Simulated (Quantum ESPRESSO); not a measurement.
# Strain and the band edges of ZnCdS2

What does a small strain do to the gap and valleys of ZnCdS2? The cell was relaxed beforehand at this level; its volume lies 8.6 % under that of the starting entry.

Main program and level: Quantum ESPRESSO 7.5; DFT LDA, scalar-relativistic, plane waves, GBRV ultrasoft pseudopotentials.

This is a report of a sequence of runs, with most program output left out.

## Step 1: Set-up

Symmetry: P3m1, No. 156, trigonal system. Conventional cell: a = 3.885 Å, b = 3.885 Å, c = 6.461 Å, α = 90.00°, β = 90.00°, γ = 120.00°. Nearest to Zn lie 4 S at 2.29 to 2.35 Å. Cd has 4 S at 2.46 to 2.48 Å nearest. Nearest to S lie 3 Zn at 2.35 Å and 1 Cd at 2.48 Å. Nearest to S lie 1 Zn at 2.29 Å and 3 Cd at 2.46 Å. Farther neighbours and most contacts between anions are not listed.

## Step 2: Ground state

The self-consistent density of the unstrained cell, on which its band runs build.

Input file scf.in:

```
&control
   calculation = 'scf'
   prefix = 'x'
   outdir = './tmp'
   pseudo_dir = './pseudo'
   tprnfor = .true.
   tstress = .true.
/
&system
   ibrav = 0
   nat = 4
   ntyp = 3
   ecutwfc = 45.0
   ecutrho = 270.0
   occupations = 'fixed'
   nbnd = 24
/
&electrons
   conv_thr = 1.0d-12
   mixing_beta = 0.7
   electron_maxstep = 100
/
ATOMIC_SPECIES
 Zn     65.3800  Zn.upf
 Cd    112.4140  Cd.upf
 S      32.0600  S.upf
CELL_PARAMETERS angstrom
     3.884714198    0.000000000    0.000000000
    -1.942357099    3.364261182    0.000000000
     0.000000000    0.000000000    6.461391916
ATOMIC_POSITIONS crystal
 Zn     0.000000000   0.000000000   0.998975194
 Cd     0.333333333   0.666666667   0.508112944
 S      0.333333333   0.666666667   0.891995653
 S      0.000000000   0.000000000   0.352916208
K_POINTS automatic
 9 9 4 0 0 0
```

Command:

```console
$ OMP_NUM_THREADS=1 mpirun -n 4 pw.x -nk 4 -in scf.in > scf.out
```

Run time: 21 s. Hardware: 4 MPI ranks of Intel Xeon Platinum 8488C (Sapphire Rapids), shared host; peak memory 0.11 GiB; 84 s of CPU time.

This step gave:

```
free energy                  : -8491.8491 eV
energy per atom              : -2122.9623 eV
volume per atom              : 21.11 Å³
pressure                     : 0.1247 GPa
gap on the ground-state mesh : 1.266 eV
```

At this level the gap is 1.27 eV on the k-mesh of the self-consistent run, which can miss the band edges.

## Step 3: Effective masses

The curvature is taken from levels at small steps around each extremum, in 13 directions and at two step lengths.

Input file bands.in:

```
&control
  verbosity = 'high'
   calculation = 'bands'
   prefix = 'x'
   outdir = './tmp'
   pseudo_dir = './pseudo'
/
&system
  nbnd = 32
   ibrav = 0
   nat = 4
   ntyp = 3
   ecutwfc = 45.0
   ecutrho = 270.0
   occupations = 'fixed'
/
&electrons
  diago_full_acc = .true.
  diago_thr_init = 1.0d-9
   conv_thr = 1.0d-12
   mixing_beta = 0.7
   electron_maxstep = 100
/
ATOMIC_SPECIES
 Zn     65.3800  Zn.upf
 Cd    112.4140  Cd.upf
 S      32.0600  S.upf
CELL_PARAMETERS angstrom
     3.884714198    0.000000000    0.000000000
    -1.942357099    3.364261182    0.000000000
     0.000000000    0.000000000    6.461391916
ATOMIC_POSITIONS crystal
 Zn     0.000000000   0.000000000   0.998975194
 Cd     0.333333333   0.666666667   0.508112944
 S      0.333333333   0.666666667   0.891995653
 S      0.000000000   0.000000000   0.352916208
K_POINTS crystal
 106
   0.000000000  0.000000000  0.000000000 1
   0.004946172 -0.002473086  0.000000000 1
   0.000000000  0.004283510  0.000000000 1
   0.000000000  0.000000000  0.008226900 1
   0.003497472  0.001280163  0.000000000 1
   0.003497472 -0.004777635  0.000000000 1
   0.003497472 -0.001748736  0.005817297 1
   0.003497472 -0.001748736 -0.005817297 1
      [... 98 more points cut here ...]
```

Command:

```console
$ OMP_NUM_THREADS=1 mpirun -n 4 pw.x -nk 4 -in bands.in > bands.out
```

The job ended after 26 s (4 MPI ranks; peak memory 0.09 GiB; 1.7 min of CPU time).

Numbers from this step:

* gap: 1.266 eV
* least direct gap at the extrema: 1.266 eV

Principal masses from central differences at 0.008 and 0.03 1/Å; none where several bands meet, where no mass tensor could be fitted or where the gap at the point is too small for a parabola; 0.04 and 0.08 1/Å away from Γ, extrapolated to zero step, since the plane-wave count jumps with k. Band extrema:

```
      band  point  k1  k2  k3  valleys in the zone  degeneracy  E - E_VBM (eV)  direct gap there (eV)  m1 (m_e)  m2 (m_e)  m3 (m_e)  DOS mass of one valley (m_e)  conductivity mass (m_e)  non-parabolicity (1/eV)
conduction      Γ   0   0   0                    1           1           1.266                  1.266     0.132     0.141     0.141                         0.138                    0.138                        -
   valence      Γ   0   0   0                    1           2               0                  1.266         -         -         -                             -                        -                        -
```

The refined gap is 1.266 eV, within a few meV of the value on the ground-state mesh.

## Step 4: Ground state of the strained cell: uniform, +1 %

Uniform scaling of the cell gives the volume potentials and the stiffness against it.

The cell differs from the one that the last finished run ended in (a 3.885 → 3.924 Å, b 3.885 → 3.924 Å, c 6.461 → 6.526 Å).

Input file relax.in:

```
&control
   calculation = 'relax'
   prefix = 'x'
   outdir = './tmp'
   pseudo_dir = './pseudo'
   tprnfor = .true.
   tstress = .true.
   forc_conv_thr = 1.5d-04
   etot_conv_thr = 1.0d-06
   nstep = 40
/
&system
   ibrav = 0
   nat = 4
   ntyp = 3
   ecutwfc = 45.0
   ecutrho = 270.0
   occupations = 'fixed'
   nbnd = 24
/
&electrons
   conv_thr = 1.0d-10
   mixing_beta = 0.7
   electron_maxstep = 100
/
&ions
/
ATOMIC_SPECIES
 Zn     65.3800  Zn.upf
 Cd    112.4140  Cd.upf
 S      32.0600  S.upf
CELL_PARAMETERS angstrom
     3.923561340    0.000000000    0.000000000
    -1.961780670    3.397903794    0.000000000
     0.000000000    0.000000000    6.526005835
ATOMIC_POSITIONS crystal
 Zn     0.000000000   0.000000000   0.998975194
 Cd     0.333333333   0.666666667   0.508112944
 S      0.333333333   0.666666667   0.891995653
 S      0.000000000   0.000000000   0.352916208
K_POINTS automatic
 6 6 4 0 0 0
```

Command:

```console
$ OMP_NUM_THREADS=1 mpirun -n 4 pw.x -nk 4 -in relax.in > relax.out
```

It took 42 s on 4 MPI ranks; peak memory 0.14 GiB; 2.8 min of CPU time.

The steps of the relaxation:

```
step  energy less that of the first step (eV)  largest force (eV/Å)
   1                                   0.0000                0.0565
   2                                  -0.0001                0.0456
   3                                  -0.0002                0.0346
   4                                  -0.0003                0.0177
   5                                  -0.0004                0.0038
   6                                  -0.0004                0.0029
```

Final coordinates:

```cif
data_structure
_symmetry_space_group_name_H-M 'P 1'
_symmetry_Int_Tables_number 1
_cell_length_a 3.9236
_cell_length_b 3.9236
_cell_length_c 6.5260
_cell_angle_alpha 90.000
_cell_angle_beta 90.000
_cell_angle_gamma 120.000
_cell_volume 87.00
loop_
_atom_site_label
_atom_site_type_symbol
_atom_site_fract_x
_atom_site_fract_y
_atom_site_fract_z
_atom_site_occupancy
Zn1 Zn 0.00000 0.00000 0.99979 1
Cd2 Cd 0.33333 0.66667 0.50710 1
S3 S 0.33333 0.66667 0.89151 1
S4 S 0.00000 0.00000 0.35360 1
```

From the first step to the last the energy fell by 0.000 eV, and the largest move was 0.007 Å (Cd2).

## Step 5: Strained cell: uniform, +1 %

The levels at the band extrema in this cell.

Input file bands.in:

```
&control
  verbosity = 'high'
   calculation = 'bands'
   prefix = 'x'
   outdir = './tmp'
   pseudo_dir = './pseudo'
/
&system
  nbnd = 30
   ibrav = 0
   nat = 4
   ntyp = 3
   ecutwfc = 45.0
   ecutrho = 270.0
   occupations = 'fixed'
/
&electrons
  diago_full_acc = .true.
  diago_thr_init = 1.0d-9
   conv_thr = 1.0d-10
   mixing_beta = 0.7
   electron_maxstep = 100
/
ATOMIC_SPECIES
 Zn     65.3800  Zn.upf
 Cd    112.4140  Cd.upf
 S      32.0600  S.upf
CELL_PARAMETERS angstrom
     3.923561340    0.000000000    0.000000000
    -1.961780670    3.397903794    0.000000000
     0.000000000    0.000000000    6.526005835
ATOMIC_POSITIONS crystal
 Zn     0.000000000   0.000000000   0.999792305
 Cd     0.333333333   0.666666667   0.507104523
 S      0.333333333   0.666666667   0.891505893
 S      0.000000000   0.000000000   0.353597278
K_POINTS crystal
 2
   0.000000000  0.000000000  0.000000000 1
   0.000000000  0.000000000  0.000000000 1
```

Command:

```console
$ OMP_NUM_THREADS=1 mpirun -n 4 pw.x -nk 4 -in bands.in > bands.out
```

Elapsed: 3.3 s, on 4 MPI ranks; peak memory 0.14 GiB; 12 s of CPU time.

From the highest filled level of the list; bands 1 to 22 are filled. Levels at the listed points:

```
k1  k2  k3  band 20 (eV)  band 21 (eV)  band 22 (eV)  band 23 (eV)  band 24 (eV)  band 25 (eV)
 0   0   0        -0.287             0             0         1.185          2.78         6.027
 0   0   0        -0.287             0             0         1.185          2.78         6.027
```

## Step 6: Ground state of the strained cell: uniform, -1 %

The same strain reversed: the difference of the two runs gives the linear term.

The cell differs from the one that the last finished run ended in (a 3.924 → 3.846 Å, b 3.924 → 3.846 Å, c 6.526 → 6.397 Å).

Edit relax.in of step 4 so:

```diff
@@ -32,5 +32,5 @@
 CELL_PARAMETERS angstrom
-     3.923561340    0.000000000    0.000000000
-    -1.961780670    3.397903794    0.000000000
-     0.000000000    0.000000000    6.526005835
+     3.845867056    0.000000000    0.000000000
+    -1.922933528    3.330618570    0.000000000
+     0.000000000    0.000000000    6.396777997
 ATOMIC_POSITIONS crystal
```

Command:

```console
$ OMP_NUM_THREADS=1 mpirun -n 4 pw.x -nk 4 -in relax.in > relax.out
```

Elapsed: 42 s, on 4 MPI ranks; peak memory 0.14 GiB.

Step by step:

```
step  energy less that of the first step (eV)  largest force (eV/Å)
   1                                   0.0000                0.0650
   2                                  -0.0001                0.0506
   3                                  -0.0003                0.0353
   4                                  -0.0005                0.0170
   5                                  -0.0005                0.0053
   6                                  -0.0005                0.0037
```

Final coordinates:

```xyz
4
Lattice="3.8459 0.0000 0.0000 -1.9229 3.3306 0.0000 0.0000 0.0000 6.3968" Properties=species:S:1:pos:R:3 pbc="T T T"
Zn    0.0000    0.0000    6.3849
Cd    0.0000    2.2204    3.2569
S     0.0000    2.2204    5.7093
S     0.0000    0.0000    2.2528
```

From the first step to the last the energy fell by 0.000 eV, and the largest move was 0.007 Å (Cd2).

## Step 7: Strained cell: uniform, -1 %

Input file bands.in:

```
&control
  verbosity = 'high'
   calculation = 'bands'
   prefix = 'x'
   outdir = './tmp'
   pseudo_dir = './pseudo'
/
&system
  nbnd = 30
   ibrav = 0
   nat = 4
   ntyp = 3
   ecutwfc = 45.0
   ecutrho = 270.0
   occupations = 'fixed'
/
&electrons
  diago_full_acc = .true.
  diago_thr_init = 1.0d-9
   conv_thr = 1.0d-10
   mixing_beta = 0.7
   electron_maxstep = 100
/
ATOMIC_SPECIES
 Zn     65.3800  Zn.upf
 Cd    112.4140  Cd.upf
 S      32.0600  S.upf
CELL_PARAMETERS angstrom
     3.845867056    0.000000000    0.000000000
    -1.922933528    3.330618570    0.000000000
     0.000000000    0.000000000    6.396777997
ATOMIC_POSITIONS crystal
 Zn     0.000000000   0.000000000   0.998141928
 Cd     0.333333333   0.666666667   0.509153605
 S      0.333333333   0.666666667   0.892519940
 S      0.000000000   0.000000000   0.352184525
K_POINTS crystal
 2
   0.000000000  0.000000000  0.000000000 1
   0.000000000  0.000000000  0.000000000 1
```

Command:

```console
$ OMP_NUM_THREADS=1 mpirun -n 4 pw.x -nk 4 -in bands.in > bands.out
```

Wall time 3.1 s (4 MPI ranks); peak memory 0.14 GiB; 11 s of CPU time.

From the highest filled level of the list; bands 1 to 22 are filled. Levels at the listed points:

```
k1  k2  k3  band 20 (eV)  band 21 (eV)  band 22 (eV)  band 23 (eV)  band 24 (eV)  band 25 (eV)
 0   0   0       -0.3241             0             0         1.347         2.859         5.943
 0   0   0       -0.3241             0             0         1.347         2.859         5.943
```

## Step 8: Ground state of the strained cell: along z, +1 %

A stretch along z gives the potentials and stresses for that axis.

The cell differs from the one that the last finished run ended in (a 3.846 → 3.885 Å, b 3.846 → 3.885 Å, c 6.397 → 6.526 Å).

Edit relax.in of step 6 so:

```diff
@@ -32,5 +32,5 @@
 CELL_PARAMETERS angstrom
-     3.845867056    0.000000000    0.000000000
-    -1.922933528    3.330618570    0.000000000
-     0.000000000    0.000000000    6.396777997
+     3.884714198    0.000000000    0.000000000
+    -1.942357099    3.364261182    0.000000000
+     0.000000000    0.000000000    6.526005835
 ATOMIC_POSITIONS crystal
```

Command:

```console
$ OMP_NUM_THREADS=1 mpirun -n 4 pw.x -nk 4 -in relax.in > relax.out
```

Wall time 50 s (4 MPI ranks); peak memory 0.14 GiB; 3.3 min of CPU time.

The steps of the relaxation:

```
step  energy less that of the first step (eV)  largest force (eV/Å)
   1                                   0.0000                0.0837
   2                                  -0.0004                0.0644
   3                                  -0.0007                0.0430
   4                                  -0.0009                0.0120
   5                                  -0.0010                0.0050
   6                                  -0.0010                0.0042
   7                                  -0.0010                0.0026
```

The relaxation ends 0.2 meV an atom lower, with a largest force of 0.0026 eV/Å.

## Step 9: Strained cell: along z, +1 %

Input file bands.in:

```
&control
  verbosity = 'high'
   calculation = 'bands'
   prefix = 'x'
   outdir = './tmp'
   pseudo_dir = './pseudo'
/
&system
  nbnd = 30
   ibrav = 0
   nat = 4
   ntyp = 3
   ecutwfc = 45.0
   ecutrho = 270.0
   occupations = 'fixed'
/
&electrons
  diago_full_acc = .true.
  diago_thr_init = 1.0d-9
   conv_thr = 1.0d-10
   mixing_beta = 0.7
   electron_maxstep = 100
/
ATOMIC_SPECIES
 Zn     65.3800  Zn.upf
 Cd    112.4140  Cd.upf
 S      32.0600  S.upf
CELL_PARAMETERS angstrom
     3.884714198    0.000000000    0.000000000
    -1.942357099    3.364261182    0.000000000
     0.000000000    0.000000000    6.526005835
ATOMIC_POSITIONS crystal
 Zn     0.000000000   0.000000000   1.000113655
 Cd     0.333333333   0.666666667   0.508908100
 S      0.333333333   0.666666667   0.890899135
 S      0.000000000   0.000000000   0.352079108
K_POINTS crystal
 2
   0.000000000  0.000000000  0.000000000 1
   0.000000000  0.000000000  0.000000000 1
```

Command:

```console
$ OMP_NUM_THREADS=1 mpirun -n 4 pw.x -nk 4 -in bands.in > bands.out
```

The job ended after 3.2 s (4 MPI ranks; peak memory 0.14 GiB; 12 s of CPU time).

From the highest filled level of the list; bands 1 to 22 are filled. Levels at the listed points:

```
k1  k2  k3  band 20 (eV)  band 21 (eV)  band 22 (eV)  band 23 (eV)  band 24 (eV)  band 25 (eV)
 0   0   0       -0.3452             0             0         1.207         2.858         6.017
 0   0   0       -0.3452             0             0         1.207         2.858         6.017
```

## Step 10: Ground state of the strained cell: along z, -1 %

The cell differs from the one that the last finished run ended in (c 6.526 → 6.397 Å).

Edit relax.in of step 8 so:

```diff
@@ -34,3 +34,3 @@
     -1.942357099    3.364261182    0.000000000
-     0.000000000    0.000000000    6.526005835
+     0.000000000    0.000000000    6.396777997
 ATOMIC_POSITIONS crystal
```

Command:

```console
$ OMP_NUM_THREADS=1 mpirun -n 4 pw.x -nk 4 -in relax.in > relax.out
```

The job ended after 41 s (4 MPI ranks; peak memory 0.14 GiB).

(Part 1 of 2 ends here.)

[Launcher and loader lines and one remark on files are left out of these logs.]

[Logs are printed without paths, hosts, clocks, repeated set-up lines and the standing remarks that a program may print on its own settings, such as how far it seeks lower states.]

[Hosts, paths, dates, database ids (printed as entryN), source tags and the programs' standing remarks are cut or masked in the printed files.]
